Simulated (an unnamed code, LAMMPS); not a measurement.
## Water on AlN(10-10), from a frame at 360 K (216 atoms): geometry optimisation

Aim: bring water on AlN(10-10), from a frame at 360 K (216 atoms) to a nearby minimum of the energy and see what moves.

Program: the unnamed code. Level of theory: Kohn-Sham DFT, PBE+D3(BJ), PAW (set soft_2), plane waves. Results are calculated unless marked as measured.

## (1) Set-up

The cell holds 216 atoms: 48 N, 48 Al, 40 O and 80 H. Its edges and angles: a = 9.336 Å, b = 9.964 Å, c = 24.485 Å, α = 90.0°, β = 90.0°, γ = 90.0°. It derives from AlN (AlN(10-10), 4 layers, 3 x 2 surface cells, a = 3.112 A, c = 4.982 A). 40 H2O placed at random, at 0.997 g/cm³, on a fixed slab of AlN(10-10), 4 layers, 3 x 2 surface cells, a = 3.112 Å, c = 4.982 Å, filling the gap to the slab's periodic image; overlaps pushed apart, then 10 ps at 400 K with SPC/E water (Berendsen, Grigera and Straatsma, J. Phys. Chem. 91, 6269 (1987)); UFF radii (Rappe et al., J. Am. Chem. Soc. 114, 10024 (1992)) and scaled formal charges on the fixed solid. Snapshot after 20 ps at 360 K and fixed volume. Regions: solid, 96 atoms (48 N and 48 Al); liquid, 120 atoms (40 O and 80 H).

Limits known from the start: The network of contacts between molecules at the start is that of the classical potential that made the cell. Only the Γ point is sampled, in a cell whose shortest periodic width is 9 Å.

## (2) The classical run that made the cell

A classical potential makes the cell.

This step: classical MD, SPC/E water (Berendsen, Grigera and Straatsma, J. Phys. Chem. 91, 6269 (1987)); UFF radii (Rappe et al., J. Am. Chem. Soc. 114, 10024 (1992)) and scaled formal charges on the fixed solid (LAMMPS 22 Jul 2025 - Update 4).

Input file in.lmp:

```
# water on AlN(10-10)
units real
atom_style full
boundary p p p
bond_style harmonic
angle_style harmonic
dihedral_style opls
improper_style harmonic
special_bonds lj 0 0 0.5 coul 0 0 0.75
read_data data.lmp
group solid id <= 96
group liq subtract all solid
fix hold solid setforce 0 0 0
neigh_modify exclude group solid solid
neigh_modify delay 0 every 1 check yes one 4000
comm_modify cutoff 12.0
timestep 0.5
thermo_style custom step time temp pe press density
compute tl liq temp
thermo_modify temp tl
thermo_modify norm yes
# push overlapping molecules apart
pair_style soft 2.6
pair_coeff * * 0.0
variable a equal ramp(1,60)
fix ad all adapt 1 pair soft a * * v_a
velocity liq create 400 410671 mom yes dist gaussian
fix lim liq nve/limit 0.03
fix lan liq langevin 400 400 50 410672 zero yes
thermo 1000
run 3000 post no
unfix ad
pair_style lj/cut/coul/long 8.4
pair_modify mix arithmetic
# [... 23 lines left out ...]
compute msd liq msd com yes
thermo 5000
fix md liq nvt temp 360 360 100
run 20000 post no
print "== T360: mean square displacement over the hold $(c_msd[4]:%.2f) A^2"
unfix md
uncompute msd
write_dump all custom T360.dump id type xs ys zs modify sort id
```

The run is started by

```sh
lmp -in in.lmp -log none -nocite
```

Numbers of over 12 decimals in the logs are rounded to 6 here.

The program printed:

```text
LAMMPS (22 Jul 2025 - Update 4)
Reading data file ...
  orthogonal box = (0 0 0) to (9.336 9.964 24.48547)
  216 atoms
  orthogonal box = (0 0 0) to (9.336 9.964 24.48547)
  80 bonds
  40 angles
WARNING: Temperature for thermo pressure is not for group all
   Step          Time           Temp          PotEng         Press         Density
         0   0              400            0.18905892     5423.7899      1.9596706
      1000   500            398.91185      0.50187758     19575.994      1.9596706
      2000   1000           383.65961      0.39321434     18043.485      1.9596706
      3000   1500           379.7262       0.34768661     23864.864      1.9596706
PPPM initialization ...
  G vector (1/distance) = 0.33169259
  grid = 8 8 15
  estimated relative force accuracy = 6.1843246e-05
[... 21 lines left out ...]
      2500   1500           464.67533     -19.771763      2095.2186      1.9596706
[... 4 lines left out ...]
WARNING: Neighbor exclusions used with KSpace solver may give inconsistent Coulombic energies
   Step          Time           Temp          PotEng         Press         Density
[... 4 lines left out ...]
WARNING: Neighbor exclusions used with KSpace solver may give inconsistent Coulombic energies
   Step          Time           Temp          PotEng         Press         Density
[... 2 lines left out ...]
     25000   24000          409.11085     -19.891663      2764.6489      1.9596706
     30000   29000          384.67965     -19.894473      193.78295      1.9596706
     35000   34000          370.32091     -19.871047      1808.8643      1.9596706
     37000   36000          360.51332     -19.910033      2162.4878      1.9596706
== T360: mean square displacement over the hold 33.91 A^2
```

The input also reads data.lmp (atoms, bonds and types; not printed here).

## (3) Single point at the start

A single point comes first, to see the forces before anything moves.

Input file input.yaml:

```yaml
crystal:
  lattice:
    - [9.336, 0.0, 0.0]
    - [0.0, 9.964, 0.0]
    - [0.0, 0.0, 24.48547]
  atoms:
    - { symbol: "N", position: [0.18333, 0.05997, 0.14676] }
    - { symbol: Al, position: [0.18333, 0.25, 0.14676] }
    - { symbol: Al, position: [0.18333, 0.0, 0.0] }
    - { symbol: "N", position: [0.18333, 0.30997, 0.0] }
    - { symbol: "N", position: [0.01667, 0.05997, 0.03669] }
    - { symbol: Al, position: [0.01667, 0.25, 0.03669] }
    - { symbol: Al, position: [0.01667, 0.0, 0.11007] }
    - { symbol: "N", position: [0.01667, 0.30997, 0.11007] }
    - { symbol: "N", position: [0.18333, 0.05997, 0.3669] }
    - { symbol: Al, position: [0.18333, 0.25, 0.3669] }
    - { symbol: Al, position: [0.18333, 0.0, 0.22014] }
    - { symbol: "N", position: [0.18333, 0.30997, 0.22014] }
    - { symbol: "N", position: [0.01667, 0.05997, 0.25683] }
    - { symbol: Al, position: [0.01667, 0.25, 0.25683] }
    - { symbol: Al, position: [0.01667, 0.0, 0.3302] }
    - { symbol: "N", position: [0.01667, 0.30997, 0.3302] }
    - { symbol: "N", position: [0.18333, 0.55997, 0.14676] }
    - { symbol: Al, position: [0.18333, 0.75, 0.14676] }
    - { symbol: Al, position: [0.18333, 0.5, 0.0] }
    - { symbol: "N", position: [0.18333, 0.80997, 0.0] }
    - { symbol: "N", position: [0.01667, 0.55997, 0.03669] }
    - { symbol: Al, position: [0.01667, 0.75, 0.03669] }
    - { symbol: Al, position: [0.01667, 0.5, 0.11007] }
    - { symbol: "N", position: [0.01667, 0.80997, 0.11007] }
    - { symbol: "N", position: [0.18333, 0.55997, 0.3669] }
    - { symbol: Al, position: [0.18333, 0.75, 0.3669] }
    - { symbol: Al, position: [0.18333, 0.5, 0.22014] }
    - { symbol: "N", position: [0.18333, 0.80997, 0.22014] }
    - { symbol: "N", position: [0.01667, 0.55997, 0.25683] }
    - { symbol: Al, position: [0.01667, 0.75, 0.25683] }
    - { symbol: Al, position: [0.01667, 0.5, 0.3302] }
    - { symbol: "N", position: [0.01667, 0.80997, 0.3302] }
    [... 178 atom lines left out ...]
    - { symbol: O, position: [0.74204, 0.02255, 0.47279] }
    - { symbol: H, position: [0.79076, 0.02477, 0.43643] }
    - { symbol: H, position: [0.71425, 0.11575, 0.48361] }
    - { symbol: O, position: [0.40189, 0.04685, 0.8782] }
    - { symbol: H, position: [0.39574, 0.0827, 0.84012] }
    - { symbol: H, position: [0.39505, 0.94672, 0.87735] }
kpoints:
  mp_grid: { grid: [1, 1, 1] }
hamiltonian:
  xc: pbe
  dispersion: d3bj
scf:
  occupations: { method: fixed }
output:
  forces: true
  stress: true
  populations: intrinsic
  dos:
    method: { smearing: { sigma: 0.15 } }
    de: 0.1
    projected: { site_lists: { Al: [Al], H: [H], "N": ["N"], O: [O] } }
  eigenvalues: true
```

The run is started by

```sh
dft run input.yaml --threads 4 --pin off --max-ram 8192MiB --backend cpu --events-out ev --progress --plain --runs-dir out
```

The program printed:

```text
Engine: dft, aarch64-unknown-linux-gnu
Pseudopotentials: kind: paw
Pseudopotential: N, paw, valence charge 5, recommended cutoff 420 eV (normal), N.paw
Pseudopotential: Al, paw, valence charge 3, recommended cutoff 420 eV (normal), Al.paw
Pseudopotential: O, paw, valence charge 6, recommended cutoff 420 eV (normal), O.paw
Pseudopotential: H, paw, valence charge 1, recommended cutoff 420 eV (normal), H.paw
[... 5 lines on functional and potentials left out ...]
Crystal: 216 atoms, lattice volume = 2277.734 Å³
Basis set: ecut = 420 eV, 44575 PW (Γ), exchange–correlation on 128×144×360 points (8 copies of the dense FFT grid, shifted against one another)
Bands: 568, of which v1, the nominal top of the filled ones, is band 352 counted from 1 (351 counted from 0)
Symmetry: 1 space group operations
Space group: P1 (ITA 1), of the structure as read, at distance tolerance 1.3e-4 Å
k-points: 1
[... 9 lines on functional and potentials left out ...]
Initial density: superposition of atomic densities (neutral atoms: chi_scale 0, normalization atom), corrected by the library's trained network
Initial wavefunctions: pseudopotential atomic-orbital guess
Functional: x = pbe(κ = 0.804, μ = 0.219515), c = pbe(β = 0.066725)
SCF iter   1: F=—  HF=-68343.073711 eV  |F-HF|=—  |Δ(HF+E_count)|=         —  Δρ=3.35e-3  dr2=3.68e-1  ethr=1.77e-3  ⟨swp⟩=5.0  Hψ=2051  notcnv=0  defer=214
preconditioner: auto → Resta (q_TF=auto, 2.243 Å⁻¹)  ε∞=2.9  [insulator: Δε(μ)=1.518 eV  Ē_g=14.822 eV  n_scr=420 (ndim 8)  ℏωp=20.6 eV  f_vac=0.146  ε∞_Penn≈2.9]
SCF iter   2: F=—  HF=-68342.975755 eV  |F-HF|=—  |Δ(HF+E_count)|=   9.80e-2  Δρ=1.73e-3  dr2=7.67e-2  ethr=5.22e-5  ⟨swp⟩=2.0  Hψ=881  notcnv=0  defer=214
SCF iter   3: F=—  HF=-68342.953917 eV  |F-HF|=—  |Δ(HF+E_count)|=   2.18e-2  Δρ=7.56e-4  dr2=2.47e-2  ethr=1.09e-5  ⟨swp⟩=3.0  Hψ=636  notcnv=0  defer=214
SCF iter   4: F=—  HF=-68342.951501 eV  |F-HF|=—  |Δ(HF+E_count)|=   2.42e-3  Δρ=3.09e-4  dr2=3.35e-3  ethr=3.50e-6  ⟨swp⟩=3.0  Hψ=674  notcnv=0  defer=214
SCF iter   5: F=—  HF=-68342.951804 eV  |F-HF|=—  |Δ(HF+E_count)|=   3.03e-4  Δρ=1.89e-4  dr2=9.81e-4  ethr=4.76e-7  ⟨swp⟩=2.0  Hψ=659  notcnv=0  defer=214
SCF iter   6: F=—  HF=-68342.951858 eV  |F-HF|=—  |Δ(HF+E_count)|=   5.43e-5  Δρ=5.92e-5  dr2=9.31e-5  ethr=1.39e-7  ⟨swp⟩=2.0  Hψ=670  notcnv=0  defer=214
SCF iter   7: F=—  HF=-68342.949333 eV  |F-HF|=—  |Δ(HF+E_count)|=   2.52e-3  Δρ=2.96e-5  dr2=2.33e-5  ethr=1.32e-8  ⟨swp⟩=2.0  Hψ=965  notcnv=0  defer=212
SCF iter   8: F=—  HF=-68342.949341 eV  |F-HF|=—  |Δ(HF+E_count)|=   7.93e-6  Δρ=1.26e-5  dr2=4.56e-6  ethr=3.31e-9  ⟨swp⟩=2.0  Hψ=674  notcnv=0  defer=212
SCF iter   9: F=—  HF=-68342.949343 eV  |F-HF|=—  |Δ(HF+E_count)|=   1.54e-6  Δρ=4.48e-6  dr2=5.52e-7  ethr=6.47e-10  ⟨swp⟩=2.0  Hψ=632  notcnv=0  defer=213
SCF iter  10: F=—  HF=-68342.949343 eV  |F-HF|=—  |Δ(HF+E_count)|=   3.93e-7  Δρ=2.34e-6  dr2=1.42e-7  ethr=7.84e-11  ⟨swp⟩=2.0  Hψ=704  notcnv=0  defer=213
SCF iter  11: F=-68342.949343 eV  HF=-68342.949343 eV  |F-HF|=8.79e-9  |Δ(HF+E_count)|=   4.60e-8  Δρ=7.59e-7  dr2=1.72e-8  ethr=1.42e-11  ⟨swp⟩=27.0  Hψ=4273  notcnv=0
SCF 1 converged in 11 iterations: F = -68342.949343 eV  dr2 = 1.72e-8
  greatest PAW one-centre occupation: 0.867 electrons in one spin orbital (limit 2), on the O atom at site 192 (counted from 0), in its partial waves of l = 0
SCF converged after 11 iterations
Free energy (F): -68342.949343 eV
Harris-Foulkes:  -68342.949343 eV  (|F-HF|=8.79e-9)
Internal energy: -68342.949343 eV  (E = F + TS)
E sigma→0 (E₀):  -68342.949343 eV
Fermi energy:    2.814390 eV
--- Per-component energies (eV) ---
  E_band       = -2986.126876
  E_kinetic    = 15662.120074
  E_local      = -52852.599570  (includes V_loc(G=0)·N_el)
  E_nonlocal   = 4715.076330
  E_hartree    = 20943.834771
  E_xc         = -8491.074367
  E_vxc        = -9785.365587  (∫ρ·V_xc dr)
  E_paw        = -34945.259067  (= ΣΔE_a)
  E_vpaw       = -2613.040497  (= ΣTr[D̂ρ^β])
  E_aug_tail   = 0.012614  (compensation charges beyond the density's cutoff)
  E_ewald      = -13348.222993
  E_disp       = -26.837134  (pairwise vdW)
  E_smearing   = -0.000000  (= −TS)
  E_closure    = -0.000000  (closes the sum)
  Σ components = -68342.949343   (vs F -68342.949343, Δ=0.00e0)
--- Forces (eV/Å), atoms counted from 1 ---
  atom   1  N      0.01213737    -0.13008565    -0.34070109
  atom   2  Al    -0.03907160     0.26543036    -0.17419499
  atom   3  Al    -0.00316308    -1.36426946     1.68309194
  atom   4  N      0.12259324     0.71978683     0.57692121
  atom   5  N      0.00321760     0.01535919    -1.22084701
  atom   6  Al     0.01653210     1.31924357    -1.72549129
  atom   7  Al     0.01326462    -0.26403329     0.30801767
  atom   8  N     -0.00955464    -0.23126021     0.65468260
  atom   9  N      0.09550252     0.67610138    -0.49293657
  atom  10  Al     0.28514778    -1.57390931    -1.75650965
  atom  11  Al     0.04276419     0.23979125     0.18161852
  atom  12  N     -0.02603728    -0.12899205     0.28952987
  atom  13  N      0.02138384    -0.19229413    -0.52954777
  atom  14  Al     0.00610296    -0.28692814    -0.38589565
[...]
atom 215  H     -0.43310423    -0.72742091     0.05604484
  atom 216  H      0.43698948     0.91701460    -0.39887886
  max |Σ_I F_I| component: 1.04e-3 eV/Å
--- Stress (GPa, compression-positive) ---
       -1.270438      -0.271518       0.061664
       -0.271518      -4.395600       0.188460
        0.061664       0.188459      -2.182643
  P = ⅓ Tr σ = -2.6162 GPa (-26.162 kbar)
--- Band table (eV) ---
  k-point 0: bands = ["-18.3161", "-17.8252", "-17.7850", "-17.6916", [... 552 levels ...], "13.4061", "13.4280", "13.4351", "13.4560", "13.4647", "13.4804", "13.4951", "13.5212", "13.5574", "13.5882", "13.5981", "13.6260"]
--- intrinsic populations: 216 sites ---
  site symbol       q [e]
     0      N      6.0952
     1     Al      1.9062
     2     Al      1.8649
[...]
215      H      0.6036
  spilling = 0.000000 (of n_electrons = 704.000000)
```

Wall time 53 s (4 threads of Arm Neoverse V2, shared host); peak memory 3.5 GiB; 3.4 min of CPU time.

Reading the cycles: dr2 is the Hartree energy of the density residual (eV), the measure of convergence; HF is the Harris–Foulkes estimate of the energy, which meets the free energy F at convergence.

The run gave:

```
free energy                                      : -68342.9493 eV
free energy per atom                             : -316.4025 eV/atom
SCF cycles                                       : 11
pressure                                         : -2.616 GPa
r.m.s. force component                           : 0.6445 eV/Å
longest force                                    : 2.691 eV/Å
Fermi energy                                     : 2.814 eV
gap (highest filled to lowest empty level) : 1.363 eV
```

The r.m.s. force component of 0.64 eV/Å and the pressure of -2.6 GPa set the starting point.

Neighbours are counted within 1.21 Å (H-O), 2.27 Å (Al-N).

Length of the force by element and coordination:

```tsv
element	coordination	atoms	mean length of the force (eV/Å)	spread	least	most
Al	all	48	1.23	0.890	0.272	2.69
Al	3	12	2.32	0.280	1.64	2.69
Al	4	36	0.868	0.711	0.272	2.17
H	all	80	0.930	0.292	0.136	1.55
N	all	48	0.824	0.384	0.266	1.45
N	3	12	1.03	0.161	0.799	1.32
N	4	36	0.757	0.412	0.266	1.45
O	all	40	0.876	0.549	0.206	2.19
```

(Part 1 of 3 ends here.)

[Logs are printed without paths, hosts, clocks, repeated set-up lines and the standing remarks that a program may print on its own settings, such as how far it seeks lower states.]

[Hosts, paths, dates, database ids (printed as entryN), source tags and the programs' standing remarks are cut or masked in the printed files.]
